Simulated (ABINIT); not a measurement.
# Ag (Silver): electron-phonon coupling, part 5 of 5

How strong is the electron-phonon coupling in Ag (Silver)?

ABINIT 10.8.3; DFT LDA, scalar-relativistic, plane waves, PseudoDojo norm-conserving pseudopotentials.

So far, electron-phonon coupling constant: step 10 (electron-phonon sums) 0.166. Also logarithmic mean frequency weighted by the coupling (K): step 10 171. The relaxed cell has a = 4.002 Å (conventional setting).

**11. Coupling on the Fermi surface**

The same sum with Gaussians of 0.14 eV shows how far λ hangs on the way of summing.

eph.abi

```
# electron-phonon driver
optdriver 7
eph_task 1
getwfk_filepath "nscfo_WFK"
getddb_filepath "all_DDB"
getdvdb_filepath "all_DVDB"
ddb_ngqpt 4 4 4
eph_intmeth 1
eph_fsmear 0.005
eph_fsewin 0.15
symdynmat 0
dipdip 0
dipquad 0
quadquad 0
ph_ngqpt 12 12 12
ph_nqshift 1
ph_qshift 0.0 0.0 0.0
ph_intmeth 1
ph_smear 3.0 meV
ph_ndivsm 8
ph_nqpath 3
ph_qpath 
    0.0 0.0 0.0
    0.5 0.0 0.5
    0.625 0.25 0.625
prtphdos 0

# basis, mesh and filling
ecut 39.0
ngkpt 24 24 24
nshiftk 1
shiftk 0.0 0.0 0.0
istwfk *1
occopt 7
tsmear 0.01
nband 16
nstep 100
diemac 1000000.0
prtebands 0
prtgsr 0

# cell and atoms
acell 5.34797542 5.34797542 5.34797542
rprim 
    0.0 0.7071067812 0.7071067812
    0.7071067812 0.0 0.7071067812
    0.7071067812 0.7071067812 0.0
ntypat 1
znucl 47
natom 1
typat 1
xred 
    0.0 0.0 0.0
pp_dirpath "./pseudo"
pseudos "Ag.upf"
```

Started as:

```sh
$ OMP_NUM_THREADS=1 mpirun -n 16 abinit eph.abi > eph.log
```

eph.abo, the main output file:

```text
[banners, grids, parts of the stress and lines that vanish by symmetry left out]
- input  file    -> eph.abi
- output file    -> eph.abo
- root for input  files -> ephi
- root for output files -> epho

 Symmetries : space group Fm -3 m (#225); Bravais cF (face-center cubic)
================================================================================
 Values of the parameters that define the memory need of the present run
     intxc =       0    ionmov =       0      iscf =       7    lmnmax =       6
     lnmax =       6     mgfft =      32  mpssoang =       3    mqgrid =    3001
     natom =       1  nloc_mem =       1    nspden =       1   nspinor =       1
    nsppol =       1      nsym =      48    n1xccc =    2501    ntypat =       1
    occopt =       7   xclevel =       1
-    mband =          16        mffmem =           1         mkmem =          26
       mpw =        1291          nfft =       32768          nkpt =         413
================================================================================
================================================================================

--------------------------------------------------------------------------------
------------- Echo of variables that govern the present computation ------------
--------------------------------------------------------------------------------
-
- outvars: echo of selected default values
-   iomode0 =  0 , fftalg0 =312 , wfoptalg0 =  0
-
- outvars: echo of global parameters not present in the input file
-  max_nthreads =    1
-
 -outvars: echo values of preprocessed input variables --------
            acell      5.3479754200E+00  5.3479754200E+00  5.3479754200E+00 Bohr
              amu      1.07868200E+02
        ddb_ngqpt        4    4    4
           dipdip           0
          dipquad           0
             ecut      3.90000000E+01 Hartree
       eph_fsewin      1.50000000E-01 Hartree
       eph_fsmear      5.00000000E-03 Hartree
      eph_intmeth           1
-          fftalg         312
           istwfk        1    0    0    0    0    0    0    0    0    0
                         0    0    1    0    0    0    0    0    0    0
                         0    0    0    0    0    0    0    0    0    0
                         0    0    0    0    0    0    0    0    0    0
                         0    0    0    0    0    0    0    0    0    0
                       outvar_i_n : Printing only first  50 k-points.
              ixc       -1012
              kpt      0.00000000E+00  0.00000000E+00  0.00000000E+00
                       4.16666667E-02  0.00000000E+00  0.00000000E+00
                       8.33333333E-02  0.00000000E+00  0.00000000E+00
                       1.25000000E-01  0.00000000E+00  0.00000000E+00
                       [...]
                       outvar_i_n : Printing only first  50 k-points.
         kptrlatt       24    0    0      0   24    0      0    0   24
          kptrlen      1.28351410E+02
P           mkmem          26
            natom           1
            nband          16
            ngfft          32      32      32
             nkpt         413
            nstep         100
             nsym          48
           ntypat           1
              occ      2.000000  2.000000  2.000000  2.000000  2.000000  2.000000
                       2.000000  2.000000  2.000000  1.000000  0.000000  0.000000
                       0.000000  0.000000  0.000000  0.000000
                       2.000000  2.000000  2.000000  2.000000  2.000000  2.000000
                       [...]
                       prtocc : prtvol=0, do not print more k-points.
           occopt           7
        optdriver           7
       ph_intmeth        1
        ph_ndivsm           8
         ph_ngqpt       12   12   12
        ph_nqpath           3
         ph_smear      1.10247967E-04 Hartree
        prtebands           0
           prtgsr           0
         prtphdos           0
         quadquad           0
            rprim      0.0000000000E+00  7.0710678120E-01  7.0710678120E-01
                       7.0710678120E-01  0.0000000000E+00  7.0710678120E-01
                       7.0710678120E-01  7.0710678120E-01  0.0000000000E+00
          spgroup         225
        symdynmat        0
           symrel      1  0  0   0  1  0   0  0  1      -1  0  0   0 -1  0   0  0 -1
                       0 -1  1   0 -1  0   1 -1  0       0  1 -1   0  1  0  -1  1  0
                      -1  0  0  -1  0  1  -1  1  0       1  0  0   1  0 -1   1 -1  0
                       0  1 -1   1  0 -1   0  0 -1       0 -1  1  -1  0  1   0  0  1
                       [...]
            typat      1
              wtk        0.00007    0.00058    0.00058    0.00058    0.00058    0.00058
                         0.00058    0.00058    0.00058    0.00058    0.00058    0.00058
                         0.00029    0.00043    0.00174    0.00174    0.00174    0.00174
                         0.00174    0.00174    0.00174    0.00174    0.00174    0.00174
                       [...]
                       outvars : Printing only first  50 k-points.
            znucl       47.00000

================================================================================

 chkinp: Checking input parameters for consistency.

================================================================================
== DATASET  1 ==================================================================
-   mpi_nproc: 16, omp_nthreads: 1 (-1 if OMP is not activated)

--- !DatasetInfo
iteration_state: {dtset: 1, }
dimensions: {natom: 1, nkpt: 413, mband: 16, nsppol: 1, nspinor: 1, nspden: 1, mpw: 1291, }
cutoff_energies: {ecut:  39.0, pawecutdg:  -1.0, }
electrons: {nelect:   1.90000000E+01, charge:   0.00000000E+00, occopt:   7.00000000E+00, tsmear:   1.00000000E-02, }
meta: {optdriver: 7, eph_task: 1, }
...

 mkfilename: getwfk from: nscfo_WFK

 mkfilename: getddb from: all_DDB

 mkfilename: getdvdb from: all_DVDB

- Reading GS states from WFK file: nscfo_WFK
- Reading DDB from file: all_DDB
- Reading DVDB from file: all_DVDB

  ==== Info on the Cryst% object ====
 Real(R)+Recip(G) space primitive vectors, cartesian coordinates (Bohr,Bohr^-1):
 R(1)=  0.0000000  3.7815897  3.7815897  G(1)= -0.1322195  0.1322195  0.1322195
 R(2)=  3.7815897  0.0000000  3.7815897  G(2)=  0.1322195 -0.1322195  0.1322195
 R(3)=  3.7815897  3.7815897  0.0000000  G(3)=  0.1322195  0.1322195 -0.1322195
 Unit cell volume ucvol=  1.0815665E+02 bohr^3
 Angles (23,13,12)=  6.00000000E+01  6.00000000E+01  6.00000000E+01 degrees
 Time-reversal symmetry is present
 Reduced atomic positions [iatom, xred, symbol]:
    1)    0.0000000  0.0000000  0.0000000  Ag

 DDB file with 8 blocks has been read.
- Cannot find dielectric tensor and Born effective charges in DDB file: all_DDB
 Values initialized with zeros.
- Cannot find quadrupole tensor in DDB file: all_DDB
 Values initialized with zeros.
       Homogeneous q point set in the B.Z.
 Grid q points  :       64
  1)   0.00000000E+00  0.00000000E+00  0.00000000E+00
  2)   2.50000000E-01  0.00000000E+00  0.00000000E+00
  3)   5.00000000E-01  0.00000000E+00  0.00000000E+00
  4)  -2.50000000E-01  0.00000000E+00  0.00000000E+00
  5)   0.00000000E+00  2.50000000E-01  0.00000000E+00
  6)   2.50000000E-01  2.50000000E-01  0.00000000E+00
  7)   5.00000000E-01  2.50000000E-01  0.00000000E+00
  8)  -2.50000000E-01  2.50000000E-01  0.00000000E+00
  9)   0.00000000E+00  5.00000000E-01  0.00000000E+00
 10)   2.50000000E-01  5.00000000E-01  0.00000000E+00
 11)   5.00000000E-01  5.00000000E-01  0.00000000E+00
 12)  -2.50000000E-01  5.00000000E-01  0.00000000E+00
 13)   0.00000000E+00 -2.50000000E-01  0.00000000E+00
 14)   2.50000000E-01 -2.50000000E-01  0.00000000E+00
[...]
58)   2.50000000E-01  5.00000000E-01 -2.50000000E-01
 59)   5.00000000E-01  5.00000000E-01 -2.50000000E-01
 60)  -2.50000000E-01  5.00000000E-01 -2.50000000E-01
 61)   0.00000000E+00 -2.50000000E-01 -2.50000000E-01
 62)   2.50000000E-01 -2.50000000E-01 -2.50000000E-01
 63)   5.00000000E-01 -2.50000000E-01 -2.50000000E-01
 64)  -2.50000000E-01 -2.50000000E-01 -2.50000000E-01

 The interatomic forces have been obtained

--- Pseudopotential description ------------------------------------------------
- pspini: atom type   1  psp file is ./pseudo/Ag.upf

   5.27278831E+02                                ecore*ucvol(ha*bohr**3)
--------------------------------------------------------------------------------

 Linear tetrahedron method.
 Mesh step:  10.0 (meV) with npts: 13537
 From emin: -88.5 to emax:  46.9 (eV)
 Number of k-points in the IBZ: 413
 Fermi level:   1.15432329E+01 (eV)
 Total electron DOS at Fermi level in states/eV:   2.57767517E-01
 Total number of electrons at eF:   19.0

- Writing electron DOS to file: epho_EDOS

 ==== Fermi surface info ====
 FS integration done with gaussian method and broadening:  0.1 (meV)
 Total number of k-points in the full mesh: 13824
 For spin: 1
    Number of BZ k-points close to the Fermi surface: 13824 [100.0 %]
    Maximum number of bands crossing the Fermi level: 5
    min band: 7
    Max band: 11

 q-point =    0.000000E+00    0.000000E+00    0.000000E+00
 Mode number    Frequency (Ha)  Linewidth (Ha)  Lambda(q,n)
    1        0.000000E+00    0.000000E+00    0.000000E+00
    2        0.000000E+00    0.000000E+00    0.000000E+00
    3        0.000000E+00    0.000000E+00    0.000000E+00

 q-point =    2.500000E-01    0.000000E+00    0.000000E+00
 Mode number    Frequency (Ha)  Linewidth (Ha)  Lambda(q,n)
    1        2.557304E-04    7.892412E-08    5.476668E-02
    2        2.557304E-04    7.892373E-08    5.476641E-02
    3        6.230541E-04    1.473858E-07    1.722960E-02

 q-point =    5.000000E-01    0.000000E+00    0.000000E+00
 Mode number    Frequency (Ha)  Linewidth (Ha)  Lambda(q,n)
    1        3.757957E-04    7.870173E-08    2.529018E-02
    2        3.757957E-04    7.870175E-08    2.529019E-02
    3        8.678117E-04    4.304308E-07    2.593723E-02

 q-point =    2.500000E-01    2.500000E-01    0.000000E+00
 Mode number    Frequency (Ha)  Linewidth (Ha)  Lambda(q,n)
    1        3.920759E-04    1.324772E-07    3.910861E-02
    2        3.920759E-04    1.324772E-07    3.910861E-02
    3        6.317394E-04    2.311757E-07    2.628679E-02

 q-point =    5.000000E-01    2.500000E-01    0.000000E+00
 Mode number    Frequency (Ha)  Linewidth (Ha)  Lambda(q,n)
    1        4.658917E-04    9.338152E-08    1.952370E-02
[...]
q-point =   -2.500000E-01    2.500000E-01    0.000000E+00
 Mode number    Frequency (Ha)  Linewidth (Ha)  Lambda(q,n)
[...]
3        7.424160E-04    7.271958E-07    5.987259E-02

 q-point =    5.000000E-01    5.000000E-01    0.000000E+00
 Mode number    Frequency (Ha)  Linewidth (Ha)  Lambda(q,n)
    1        5.577936E-04    2.748116E-07    4.008291E-02
    2        5.577936E-04    2.748116E-07    4.008291E-02
    3        8.505865E-04    1.156220E-08    7.252284E-04

 q-point =   -2.500000E-01    5.000000E-01    2.500000E-01
 Mode number    Frequency (Ha)  Linewidth (Ha)  Lambda(q,n)
    1        5.441047E-04    4.034824E-08    6.184874E-03
    2        7.064802E-04    3.798351E-08    3.453555E-03
    3        7.064802E-04    3.798420E-08    3.453618E-03

 lambda=   0.0750

== END DATASET(S) ==============================================================
================================================================================

 -outvars: echo values of variables after computation
            acell      5.3479754200E+00  5.3479754200E+00  5.3479754200E+00 Bohr
           etotal      0.0000000000E+00
            fcart      0.0000000000E+00  0.0000000000E+00  0.0000000000E+00
           strten      0.0000000000E+00  0.0000000000E+00  0.0000000000E+00
================================================================================
```

Wall time 37 s (16 MPI ranks of Arm Neoverse V2, shared host); 9.9 min of CPU time.

Read from the output:

```yaml
electron_phonon_coupling_constant: 0.075
logarithmic_mean_frequency_weighted_by_the_coupling: 152.1 K
```

Couplings of single modes at the solved wavevectors; frequencies and widths converted from Hartree. Mode couplings:

```csv
q (fractions),mode,frequency (cm⁻¹),lambda,linewidth (GHz)
0.25 0 0,1,56.1,0.0548,0.52
0.25 0 0,2,56.1,0.0548,0.52
0.25 0 0,3,136.7,0.0172,0.97
0.5 0 0,1,82.5,0.0253,0.52
0.5 0 0,2,82.5,0.0253,0.52
0.5 0 0,3,190.5,0.0259,2.83
0.25 0.25 0,1,86.1,0.0391,0.87
0.25 0.25 0,2,86.1,0.0391,0.87
0.25 0.25 0,3,138.7,0.0263,1.52
0.5 0.25 0,1,102.3,0.0195,0.61
0.5 0.25 0,2,121.9,0.038,1.7
0.5 0.25 0,3,174,0.0051,0.46
-0.25 0.25 0,1,80.8,0.0061,0.12
-0.25 0.25 0,2,124.2,0.0198,0.92
-0.25 0.25 0,3,162.9,0.0599,4.78
0.5 0.5 0,1,122.4,0.0401,1.81
0.5 0.5 0,2,122.4,0.0401,1.81
0.5 0.5 0,3,186.7,7.00e-4,0.08
-0.25 0.5 0.25,1,119.4,0.0062,0.27
-0.25 0.5 0.25,2,155.1,0.0035,0.25
-0.25 0.5 0.25,3,155.1,0.0035,0.25
```

ω_log is not in the output file: it is worked out here from the mode couplings with the weights of the stars. The run also writes an interpolated α²F; it is smeared by 3 meV, which distorts soft spectra, and is not used here.

λ sums to 0.075 on the q mesh, where the acoustic modes at Γ count as zero, against 0.17 by tetrahedra; the strongest single coupling, 0.060, is that of mode 3 at q = (-0.25 0.25 0).

**12. Electron-phonon sums**

The same sum with Gaussians of 0.27 eV shows how far λ hangs on the way of summing.

eph.abi, as its differences from that of step 11:

```diff
@@ -8,3 +8,3 @@
 eph_intmeth 1
-eph_fsmear 0.005
+eph_fsmear 0.01
 eph_fsewin 0.15
```

eph.abo, the main output file:

```text
[banners, grids, parts of the stress and lines that vanish by symmetry left out]
- input  file    -> eph.abi
- output file    -> eph.abo
- root for input  files -> ephi
[...]
Symmetries : space group Fm -3 m (#225); Bravais cF (face-center cubic)
[...]
mpw =        1291          nfft =       32768          nkpt =         413
[...]
== DATASET  1 ==================================================================
[...]
cutoff_energies: {ecut:  39.0, pawecutdg:  -1.0, }
[...]
Total number of k-points in the full mesh: 13824
[...]
lambda=   0.1178
[...]
fcart      0.0000000000E+00  0.0000000000E+00  0.0000000000E+00
           strten      0.0000000000E+00  0.0000000000E+00  0.0000000000E+00
================================================================================

[key lines of the parts left out:]
Fermi level:   1.15432329E+01 (eV)
```

It took 36 s on 16 MPI ranks.

Read from the output:

```
electron-phonon coupling constant                   : 0.1178
logarithmic mean frequency weighted by the coupling : 150.9 K
```

Couplings of single modes at the solved wavevectors; frequencies and widths converted from Hartree. Mode couplings:

```csv
q (fractions),mode,frequency (cm⁻¹),lambda,linewidth (GHz)
0.25 0 0,1,56.1,0.0749,0.71
0.25 0 0,2,56.1,0.0749,0.71
0.25 0 0,3,136.7,0.0313,1.76
0.5 0 0,1,82.5,0.0318,0.65
0.5 0 0,2,82.5,0.0318,0.65
0.5 0 0,3,190.5,0.0269,2.93
0.25 0.25 0,1,86.1,0.0409,0.91
0.25 0.25 0,2,86.1,0.0409,0.91
0.25 0.25 0,3,138.7,0.0406,2.35
0.5 0.25 0,1,102.3,0.062,1.95
0.5 0.25 0,2,121.9,0.0459,2.05
0.5 0.25 0,3,174,0.0164,1.5
-0.25 0.25 0,1,80.8,0.0288,0.57
-0.25 0.25 0,2,124.2,0.0285,1.32
-0.25 0.25 0,3,162.9,0.0362,2.89
0.5 0.5 0,1,122.4,0.0277,1.25
0.5 0.5 0,2,122.4,0.0277,1.25
0.5 0.5 0,3,186.7,0.0133,1.39
-0.25 0.5 0.25,1,119.4,0.06,2.58
-0.25 0.5 0.25,2,155.1,0.0268,1.94
-0.25 0.5 0.25,3,155.1,0.0268,1.94
```

ω_log is not in the output file: it is worked out here from the mode couplings with the weights of the stars. The run also writes an interpolated α²F; it is smeared by 3 meV, which distorts soft spectra, and is not used here.

λ sums to 0.12 on the q mesh, where the acoustic modes at Γ count as zero, against 0.17 by tetrahedra; the strongest single coupling, 0.075, is that of mode 1 at q = (0.25 0 0).

**13. The ways of summing compared**

On a dense enough mesh, tetrahedra and narrow Gaussians give the same coupling.

λ by way of summing:

```csv
Fermi-surface sums,lambda (q mesh),ω_log (K),CPU time (s)
tetrahedra,0.166,171,217.3
Gaussian 0.005 Ha,0.075,152.1,592.6
Gaussian 0.01 Ha,0.1178,150.9,574.5
```

An estimate of Tc was made after this but is left out, as negligible.

On the q mesh λ spans 0.075 to 0.17, so the value hangs on the way of summing and is not settled.

**14. Results**

```
space group after relaxation                                       : Fm-3m
volume per atom                                                    : 16.0 Å³
q mesh                                                             : 4×4×4
lowest mode on the q mesh (acoustic ones at the zone centre apart) : 56.0 cm⁻¹
zero-point energy per atom                                         : 22.5 meV
heat capacity at 300 K                                             : 24.2 J/(mol atoms K)
vibrational entropy at 300 K                                       : 40.4 J/(mol atoms K)
electron-phonon coupling constant                                  : 0.166
logarithmic mean frequency weighted by the coupling                : 171 K
density of states at the Fermi level                               : 0.258 states/eV/cell
imaginary modes on the q mesh                                      : none
```

These meshes don't fix the electron-phonon coupling of Ag (Silver): λ on the q mesh runs from 0.075 to 0.17 with the way of summing, weak coupling throughout. Ag (Silver) is dynamically stable on the 4×4×4 mesh; its spectrum reaches 190 cm⁻¹. The base run prints -0.74 GPa, mostly the error of a finite basis; the relaxation, with a smoothed and higher cutoff, had brought the cell to rest. These are harmonic frequencies at zero temperature: anharmonic shifts and linewidths and thermal expansion are left out. In a metal the frequencies hang on the k mesh and the smearing, most of all near Kohn anomalies. The relaxed cell is 6 % smaller in volume than the measured one, and all results belong to that cell.

[Host names and launcher messages were left out of these logs when they were recorded.]

[Logs are printed without paths, hosts, clocks, repeated set-up lines and the standing remarks that a program may print on its own settings, such as how far it seeks lower states.]

[Hosts, paths, dates, database ids (printed as entryN), source tags and the programs' standing remarks are cut or masked in the printed files.]
